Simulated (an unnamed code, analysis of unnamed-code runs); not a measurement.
## A hop of F in Ba2ZnF6 (I4/mmm), charge +1

Aim: the barrier of one jump in Ba2ZnF6 (I4/mmm) at charge +1: V_F hop (2.9 Å). The model is a cell of 54 host atoms with 1 F taken out; F is the atom that moves.

Main program and level: unnamed code; plane-wave PAW DFT, HSE06; nudged elastic band between two relaxed defect structures at fixed charge in a uniform background.

This is a report of a sequence of runs, with most program output left out.

### Step 1. Set-up

The cell holds 53 atoms: 12 Ba, 6 Zn and 35 F. Cell: a = 8.214 Å, b = 12.321 Å, c = 8.445 Å, α = 104.1°, β = 104.1°, γ = 90.0°. It derives from Ba2ZnF6 (space group I4/mmm). Nearest the centre at fractional (0.250, 0.500, 0.500): F16 at 1.45 Å, Ba10 at 2.14 Å, Ba11 at 2.14 Å, F13 at 2.49 Å, F14 at 2.49 Å, F25 at 3.25 Å, F42 at 3.25 Å, F43 at 3.25 Å. The cell carries charge +1.

The cell's shortest repeat is 8.2 Å.

### Step 2. Relaxation of the start point, charge +1

The ends come first: from an unrelaxed start the top is counted from too high an energy, and the barrier comes out too low. Small random displacements break the symmetry of the ideal sites, so that the defect can distort if it gains by it. The charge of +1 is set by the electron count, and a uniform background keeps the cell neutral.

The input, qp1.start/input.yaml:

```yaml
crystal:
  lattice:
    - [0.0, -8.21403543, 0.0]
    - [12.32105314, 0.0, 0.0]
    - [-2.05350886, 2.05350886, 7.92981948]
  atoms:
    - { symbol: Ba, position: [0.42442739, 0.28295159, 0.69770955] }
    - { symbol: Ba, position: [0.07557261, 0.05038174, 0.30229045] }
    - { symbol: Zn, position: [0.25, 0.16666667, 0.0] }
    - { symbol: F, position: [0.31114191, 0.20742794, 0.24456766] }
    - { symbol: F, position: [0.18885809, 0.12590539, 0.75543234] }
    - { symbol: F, position: [0.25, 0.0, 0.0] }
    - { symbol: F, position: [0.125, 0.25, 0.5] }
    - { symbol: F, position: [0.375, 0.08333333, 0.5] }
[... 41 atom lines left out ...]
    - { symbol: F, position: [0.75, 0.66666667, 0.0] }
    - { symbol: F, position: [0.625, 0.91666667, 0.5] }
    - { symbol: F, position: [0.875, 0.75, 0.5] }
    - { symbol: F, position: [0.5, 0.83333333, 0.0] }
total_charge: 1
basis:
  ecutwfc: 420
  xc_grid: 2
hamiltonian:
  xc: hse06
kpoints:
  mp_grid: { grid: [1, 1, 1], shift: [0.25, 0.25, 0.25] }
scf:
  occupations: { method: fixed }
  max_iter: 150
output:
  forces: true
relax:
  f_tol: 0.02
  max_steps: 70
  random_displacement: { amplitude: 0.03, seed: 7149 }
```

Command:

```sh
> dft run input.yaml --threads 32 --pin off --max-ram 84787MiB --backend cuda --events-out ev --progress --plain --runs-dir out --max-vram 78GiB
```

It took 29 s on 1 × NVIDIA GB200 with 32 threads of Arm Neoverse V2, shared host; peak memory 2.3 GiB.

The steps of the relaxation:

| step | energy less that of the first step (eV) | largest force component (eV/Å) |
| --- | --- | --- |
| 1 | 0.0000 | 1.0568 |
| 2 | -0.6623 | 0.4545 |
| 3 | -0.9472 | 0.1954 |
| 4 | -1.0774 | 0.1449 |
| 5 | -1.1631 | 0.0424 |
| 6 | -1.1829 | 0.0294 |
| 7 | -1.1864 | 0.0083 |
| 8 | -1.1866 | 0.0082 |

The atoms that moved most (Å, from the sites as typed, ahead of the random displacement, the mean shift of all atoms taken out):

| atom | dx | dy | dz | length |
| --- | --- | --- | --- | --- |
| F17 | -0.023 | 0.007 | -0.514 | 0.515 |
| F14 | 0.056 | -0.489 | -0.020 | 0.493 |
| F40 | -0.022 | 0.451 | -0.003 | 0.451 |
| F4 | 0.425 | 0.019 | 0.007 | 0.426 |
| F6 | 0.047 | -0.302 | 0.295 | 0.425 |
| F32 | 0.008 | 0.398 | 0.013 | 0.398 |
| F15 | -0.014 | 0.173 | -0.347 | 0.388 |
| F13 | -0.273 | 0.229 | -0.099 | 0.370 |

Neighbours of F16 at the end:

| atom | distance (Å) |
| --- | --- |
| Ba10 | 2.585 |
| Ba11 | 2.612 |
| Ba36 | 2.620 |
| Ba19 | 2.646 |
| F14 | 2.762 |
| F13 | 2.798 |
| F39 | 2.880 |
| F25 | 2.891 |
| F43 | 2.919 |

This step gave:

* free energy: -119743.2317 eV
* r.m.s. move of the farther half of the atoms: 0.1908 Å
* largest move from the ideal geometry of this structure, a common shift of the far atoms taken out: 0.5279 Å

The relaxation gained 1.187 eV and ended with a largest force component of 0.0082 eV/Å.

### Step 3. Relaxation of the end point, charge +1

The end point is relaxed in the same cell and settings, so that the two energies compare. Atoms more than 3.2 Å from the middle of the hop start where the first relaxation left them, the nearer ones on or close to their ideal places, with small random displacements.

The input, qp1.end/input.yaml:

```yaml
crystal:
  lattice:
    - [0.0, -8.21403543, 0.0]
    - [12.32105314, 0.0, 0.0]
    - [-2.05350886, 2.05350886, 7.92981948]
  atoms:
    - { symbol: Ba, position: [0.42136352, 0.27524231, 0.7092865] }
    - { symbol: Ba, position: [0.0742736, 0.04889143, 0.30109023] }
[... 1 atom line left out ...]
    - { symbol: F, position: [0.30633905, 0.24208568, 0.24311456] }
[... 2 atom lines left out ...]
    - { symbol: F, position: [0.13013891, 0.25559845, 0.50192821] }
[... 2 atom lines left out ...]
    - { symbol: Ba, position: [0.42442739, 0.61628492, 0.69770955] }
    - { symbol: Ba, position: [0.07557261, 0.38371508, 0.30229045] }
[... 1 atom line left out ...]
    - { symbol: F, position: [0.31114191, 0.54076128, 0.24456766] }
    - { symbol: F, position: [0.18885809, 0.45923872, 0.75543234] }
[... 1 atom line left out ...]
    - { symbol: F, position: [0.375, 0.416667, 0.5] }
[... 2 atom lines left out ...]
    - { symbol: Ba, position: [0.07647138, 0.71373661, 0.30070944] }
[... 5 atom lines left out ...]
    - { symbol: F, position: [0.37470312, 0.74678054, 0.49625013] }
[... 14 atom lines left out ...]
    - { symbol: F, position: [0.6312212, 0.45735995, 0.75274935] }
[... 1 atom line left out ...]
    - { symbol: F, position: [0.6097352, 0.57539311, 0.4931427] }
    - { symbol: F, position: [0.87136718, 0.41930537, 0.50595717] }
[... 9 atom lines left out ...]
    - { symbol: F, position: [0.49733, 0.80616993, -0.00086612] }
total_charge: 1
basis:
  ecutwfc: 420
  xc_grid: 2
hamiltonian:
  xc: hse06
kpoints:
  mp_grid: { grid: [1, 1, 1], shift: [0.25, 0.25, 0.25] }
scf:
  occupations: { method: fixed }
  max_iter: 150
output:
  forces: true
relax:
  f_tol: 0.02
  max_steps: 70
  random_displacement: { amplitude: 0.01, seed: 7149 }
```

Elapsed: 34 s, on 1 × NVIDIA GB200 with 32 threads; peak memory 2.3 GiB; 2.2 min of CPU time.

The steps of the relaxation:

| step | energy less that of the first step (eV) | largest force component (eV/Å) |
| --- | --- | --- |
| 1 | 0.0000 | 1.2087 |
| 2 | -0.9871 | 0.9095 |
| 3 | -1.4209 | 0.3213 |
| 4 | -1.5195 | 0.0674 |
| 5 | -1.5495 | 0.0317 |
| 6 | -1.5504 | 0.1011 |
| 7 | -1.5621 | 0.0142 |
| 8 | -1.5621 | 0.0140 |
| 9 | -1.5628 | 0.0140 |
| 10 | -1.5632 | 0.0177 |

The atoms that moved most (Å, from the sites as typed, ahead of the random displacement):

| atom | dx | dy | dz | length |
| --- | --- | --- | --- | --- |
| F6 | -0.095 | 0.094 | -0.612 | 0.627 |
| F4 | -0.521 | -0.183 | -0.082 | 0.558 |
| F13 | -0.026 | 0.512 | 0.019 | 0.513 |
| F22 | -0.492 | 0.035 | -0.101 | 0.503 |
| F5 | 0.311 | 0.270 | -0.050 | 0.415 |
| F15 | 0.044 | -0.121 | 0.391 | 0.411 |
| F35 | -0.165 | 0.010 | -0.327 | 0.367 |
| F14 | 0.240 | -0.257 | 0.088 | 0.363 |

Neighbours of F16 at the end:

| atom | distance (Å) |
| --- | --- |
| Ba11 | 2.583 |
| Ba37 | 2.593 |
| Ba10 | 2.618 |
| Ba1 | 2.655 |
| F13 | 2.739 |
| F14 | 2.781 |
| F40 | 2.872 |
| F7 | 2.876 |

Numbers from this step:

| Item | Value |
| --- | --- |
| free energy | -119743.1948 eV |
| r.m.s. move of the farther half of the atoms | 0.1894 Å |
| largest move from the ideal geometry of this structure, a common shift of the far atoms taken out | 0.5160 Å |

The relaxation gained 1.563 eV and ended with a largest force component of 0.018 eV/Å. The end lies 0.037 eV above the start.

### Step 4. Nudged elastic band, charge +1

3 movable images are laid between the ends on a pair-potential path, which keeps atoms from colliding in the first guess. Each image feels the true force across the path and a spring force along it. The highest image is set to climb to the top of the path.

This step: plane-wave PAW DFT, HSE06; nudged elastic band between two relaxed defect structures at fixed charge in a uniform background.

The input, qp1.neb/input.yaml:

```yaml
crystal:
  lattice:
    - [0.0, -8.21403543, 0.0]
    - [12.32105314, 0.0, 0.0]
    - [-2.05350886, 2.05350886, 7.92981948]
  atoms:
    - { symbol: Ba, position: [0.42401528, 0.27509545, 0.71212305] }
    - { symbol: Ba, position: [0.07692537, 0.04874456, 0.30392678] }
    - { symbol: Zn, position: [0.25027692, 0.16798792, 0.00512886] }
    - { symbol: F, position: [0.30899081, 0.24193882, 0.24595111] }
    - { symbol: F, position: [0.19419542, 0.10981251, 0.76215232] }
    - { symbol: F, position: [0.29606478, 0.00988636, 0.03773846] }
    - { symbol: F, position: [0.13279067, 0.25545159, 0.50476476] }
    - { symbol: F, position: [0.37338015, 0.08348412, 0.49630047] }
    - { symbol: F, position: [0.00155723, 0.14418903, 0.00960109] }
    - { symbol: Ba, position: [0.43086502, 0.62893929, 0.71520324] }
    - { symbol: Ba, position: [0.06072599, 0.38117756, 0.29629325] }
    - { symbol: Zn, position: [0.24562274, 0.49623056, -0.00940178] }
    - { symbol: F, position: [0.28004407, 0.51639053, 0.23258563] }
    - { symbol: F, position: [0.24767923, 0.46320174, 0.75332599] }
    - { symbol: F, position: [0.21798651, 0.32475583, -0.043304] }
    - { symbol: F, position: [0.13733705, 0.57804752, 0.50804559] }
    - { symbol: F, position: [-0.01713504, 0.48719176, -0.06436428] }
    - { symbol: Ba, position: [0.42364485, 0.94790882, 0.69361146] }
    - { symbol: Ba, position: [0.07912314, 0.71358974, 0.30354599] }
    - { symbol: Zn, position: [0.25177146, 0.83666428, 0.0079642] }
    - { symbol: F, position: [0.31239563, 0.86711556, 0.2484692] }
    - { symbol: F, position: [0.19361882, 0.80103449, 0.76544659] }
    - { symbol: F, position: [0.22113962, 0.66425893, 0.00047752] }
    - { symbol: F, position: [0.12399988, 0.91284599, 0.4965411] }
    - { symbol: F, position: [0.37735489, 0.74663367, 0.49908669] }
    - { symbol: F, position: [0.00101784, 0.86338536, 0.00252171] }
    - { symbol: Ba, position: [0.91883555, 0.28070031, 0.69552235] }
    - { symbol: Ba, position: [0.57984668, 0.0514333, 0.3069132] }
    - { symbol: Zn, position: [0.74951651, 0.16362136, 0.0018281] }
    - { symbol: F, position: [0.80933801, 0.20985861, 0.24649397] }
    - { symbol: F, position: [0.69141367, 0.1274068, 0.7586574] }
    - { symbol: F, position: [0.70189774, 0.00078315, 0.00217782] }
    - { symbol: F, position: [0.61146176, 0.25719131, 0.49921401] }
    - { symbol: F, position: [0.87865475, 0.08435701, 0.50075906] }
    - { symbol: F, position: [0.50058527, 0.19442278, 0.003138] }
    - { symbol: Ba, position: [0.9248343, 0.61826297, 0.69864721] }
    - { symbol: Ba, position: [0.58297802, 0.38260187, 0.28979689] }
    - { symbol: Zn, position: [0.74997086, 0.50022759, -0.00701471] }
    - { symbol: F, position: [0.83666999, 0.53842495, 0.23660518] }
    - { symbol: F, position: [0.63387296, 0.45721309, 0.75558591] }
    - { symbol: F, position: [0.77181088, 0.33392291, 0.00479806] }
    - { symbol: F, position: [0.61238697, 0.57524624, 0.49597926] }
    - { symbol: F, position: [0.87401894, 0.41915851, 0.50879372] }
    - { symbol: F, position: [0.51183069, 0.51006975, 0.04681312] }
    - { symbol: Ba, position: [0.92654378, 0.94788604, 0.69595748] }
    - { symbol: Ba, position: [0.57775397, 0.71798759, 0.30348129] }
    - { symbol: Zn, position: [0.75108937, 0.83559429, 0.00191753] }
    - { symbol: F, position: [0.81131296, 0.87335817, 0.24357687] }
    - { symbol: F, position: [0.69166516, 0.79404275, 0.75841911] }
    - { symbol: F, position: [0.77552361, 0.66552158, -0.00786483] }
    - { symbol: F, position: [0.62737238, 0.91716832, 0.5010541] }
    - { symbol: F, position: [0.87539747, 0.74615152, 0.49844765] }
    - { symbol: F, position: [0.49998176, 0.80602306, 0.00197044] }
total_charge: 1
basis:
  ecutwfc: 420
  xc_grid: 2
hamiltonian:
  xc: hse06
kpoints:
  mp_grid: { grid: [1, 1, 1], shift: [0.25, 0.25, 0.25] }
scf:
  occupations: { method: fixed }
  max_iter: 150
output:
  forces: true
neb:
  images: 3
  f_tol: 0.06
  climbing: true
  initial_path: idpp
  max_iterations: 45
  order_check: false
  final_atoms:
    - { symbol: Ba, position: [0.41812942, 0.28935404, 0.70336149] }
    - { symbol: Ba, position: [0.08224767, 0.05024983, 0.31138567] }
[... 1 atom line left out ...]
    - { symbol: F, position: [0.33000433, 0.19817086, 0.23939953] }
[... 2 atom lines left out ...]
    - { symbol: F, position: [0.12357776, 0.25186437, 0.49981837] }
[... 2 atom lines left out ...]
    - { symbol: Ba, position: [0.43669993, 0.61949769, 0.70462513] }
    - { symbol: Ba, position: [0.06757585, 0.36932181, 0.28464103] }
[... 1 atom line left out ...]
    - { symbol: F, position: [0.25334507, 0.53905188, 0.25350028] }
    - { symbol: F, position: [0.22689932, 0.48060748, 0.77306385] }
[... 1 atom line left out ...]
    - { symbol: F, position: [0.35988481, 0.42192269, 0.49307129] }
[... 2 atom lines left out ...]
    - { symbol: Ba, position: [0.07436411, 0.72587041, 0.29588825] }
[... 5 atom lines left out ...]
    - { symbol: F, position: [0.36999029, 0.74654518, 0.49932479] }
[... 14 atom lines left out ...]
    - { symbol: F, position: [0.65537011, 0.46581005, 0.76885443] }
[... 1 atom line left out ...]
    - { symbol: F, position: [0.6263711, 0.58221394, 0.49640665] }
    - { symbol: F, position: [0.89005984, 0.42656932, 0.51092077] }
[... 9 atom lines left out ...]
    - { symbol: F, position: [0.50090075, 0.80807093, 0.00185723] }
```

Wall time 2.3 min (1 × NVIDIA GB200 with 32 threads); peak memory 3 GiB; 9.6 min of CPU time.

The path, image by image:

| image | path (Å) | energy (eV) | F16: x, y, z (Å) |
| --- | --- | --- | --- |
| 0 | 0.000 | 0.0000 | 6.079, -0.085, 4.029 |
| 1 | 1.085 | 0.1920 | 5.809, -0.327, 3.996 |
| 2 | 2.170 | 0.7340 | 5.147, -1.043, 3.889 |
| 3 | 3.143 | 0.2630 | 4.508, -1.677, 3.867 |
| 4 | 4.116 | 0.0370 | 4.186, -1.944, 3.910 |

This step gave:

- free energy: -119742.4983 eV
- barrier forward: 0.7334 eV
- barrier backward: 0.6964 eV
- end less start: 0.03694 eV
- hop length: 2.656 Å

Track of the atom that was set to move:

| image | x (Å) | y (Å) | z (Å) | nearest neighbour | distance (Å) |
| --- | --- | --- | --- | --- | --- |
| 0 | 6.079 | -0.085 | 4.029 | Ba | 2.585 |
| 1 | 5.809 | -0.327 | 3.996 | Ba | 2.533 |
| 2 | 5.147 | -1.043 | 3.889 | Ba | 2.411 |
| 3 | 4.508 | -1.677 | 3.867 | Ba | 2.499 |
| 4 | 4.186 | -1.944 | 3.91 | Ba | 2.583 |

The band met its tolerance of 0.06 eV/Å after 12 iterations, with image 2 on top (the start counts as 0). F16, which moves farthest between the ends, has 4 Ba at 2.58 to 2.65 Å and 5 F at 2.76 to 2.92 Å nearest at the start and 2 Ba at 2.41 to 2.43 Å and 2 F at 2.56 to 2.59 Å at the top.

### Step 5. Single point at the start point, PBEsol

Three single points with PBEsol show how much the barrier depends on that choice; lattice and path are kept. The start is shown; top and end are run alike.

This step: plane-wave PAW DFT, PBEsol; single point of a defect supercell on a structure of the HSE06 path.

The input, qp1.start.pbesol/input.yaml:

```yaml
crystal:
  lattice:
    - [0.0, -8.21403543, 0.0]
    - [12.32105314, 0.0, 0.0]
    - [-2.05350886, 2.05350886, 7.92981948]
  atoms:
    - { symbol: Ba, position: [0.42401528, 0.27509545, 0.71212305] }
    - { symbol: Ba, position: [0.07692537, 0.04874456, 0.30392678] }
[... 1 atom line left out ...]
    - { symbol: F, position: [0.30899081, 0.24193882, 0.24595111] }
[... 2 atom lines left out ...]
    - { symbol: F, position: [0.13279067, 0.25545159, 0.50476476] }
[... 2 atom lines left out ...]
    - { symbol: Ba, position: [0.43086502, 0.62893929, 0.71520324] }
    - { symbol: Ba, position: [0.06072599, 0.38117756, 0.29629325] }
[... 1 atom line left out ...]
    - { symbol: F, position: [0.28004407, 0.51639053, 0.23258563] }
    - { symbol: F, position: [0.24767923, 0.46320174, 0.75332599] }
[... 1 atom line left out ...]
    - { symbol: F, position: [0.13733705, 0.57804752, 0.50804559] }
[... 2 atom lines left out ...]
    - { symbol: Ba, position: [0.07912314, 0.71358974, 0.30354599] }
[... 5 atom lines left out ...]
    - { symbol: F, position: [0.37735489, 0.74663367, 0.49908669] }
[... 14 atom lines left out ...]
    - { symbol: F, position: [0.63387296, 0.45721309, 0.75558591] }
[... 1 atom line left out ...]
    - { symbol: F, position: [0.61238697, 0.57524624, 0.49597926] }
    - { symbol: F, position: [0.87401894, 0.41915851, 0.50879372] }
[... 9 atom lines left out ...]
    - { symbol: F, position: [0.49998176, 0.80602306, 0.00197044] }
total_charge: 1
basis:
  ecutwfc: 420
  xc_grid: 2
hamiltonian:
  xc: pbesol
kpoints:
  mp_grid: { grid: [1, 1, 1], shift: [0.25, 0.25, 0.25] }
scf:
  occupations: { method: fixed }
  max_iter: 150
output:
  forces: true
  eigenvalues: true
checkpoint:
  write: "../qp1.start.pbesol.run"
  compress: false
  write_wavefunctions: false
  write_every: 100000
```

Wall time 1.7 s (1 × NVIDIA GB200 with 32 threads); peak memory 1.4 GiB.

This step gave:

* free energy: -118140.5710 eV

### Step 6. Barrier from single points, PBEsol

Analysis of the runs above: barrier from PBEsol single points on the HSE06 path.

It gives:

| Quantity | Value |
| --- | --- |
| barrier forward | 0.6870 eV |
| barrier backward | 0.6518 eV |
| end less start | 0.03528 eV |

This gives 0.687 eV against the band's 0.733 eV.

### Step 7. Outcome

```
barrier forward                         : 0.73 eV
barrier backward                        : 0.70 eV
end less start                          : 0.04 eV
hop length                              : 2.66 Å
band iterations, as the log counts them : 12
barrier from single points, PBEsol      : 0.69 eV
```

In words: The top of the band lies 0.73 eV above the start and 0.70 eV above the end. In the end relaxations the farther half of the atoms moved by 0.19 Å r.m.s. or more, so the host itself may distort at this sampling, and part of the barrier may belong to that. At the top F16 stands 2.41 Å from its nearest Ba, 0.17 Å closer than at the start. Across functionals on this path (HSE06 0.733 and PBEsol 0.687 eV) the forward values spread by 0.046 eV. The order of the top as a saddle was not checked for all atoms, so a bent path could be lower. No image-charge correction is applied; it largely cancels along a path if the charge stays localised alike. What this leaves open: one k-point off the zone centre stands for the whole zone; periodic copies of the defect are only 8.2 Å apart; spin–orbit coupling, which can matter with heavy atoms, is left out.

[Logs are printed without paths, hosts, clocks, repeated set-up lines and the standing remarks that a program may print on its own settings, such as how far it seeks lower states.]

[Hosts, paths, dates, database ids (printed as entryN), source tags and the programs' standing remarks are cut or masked in the printed files.]
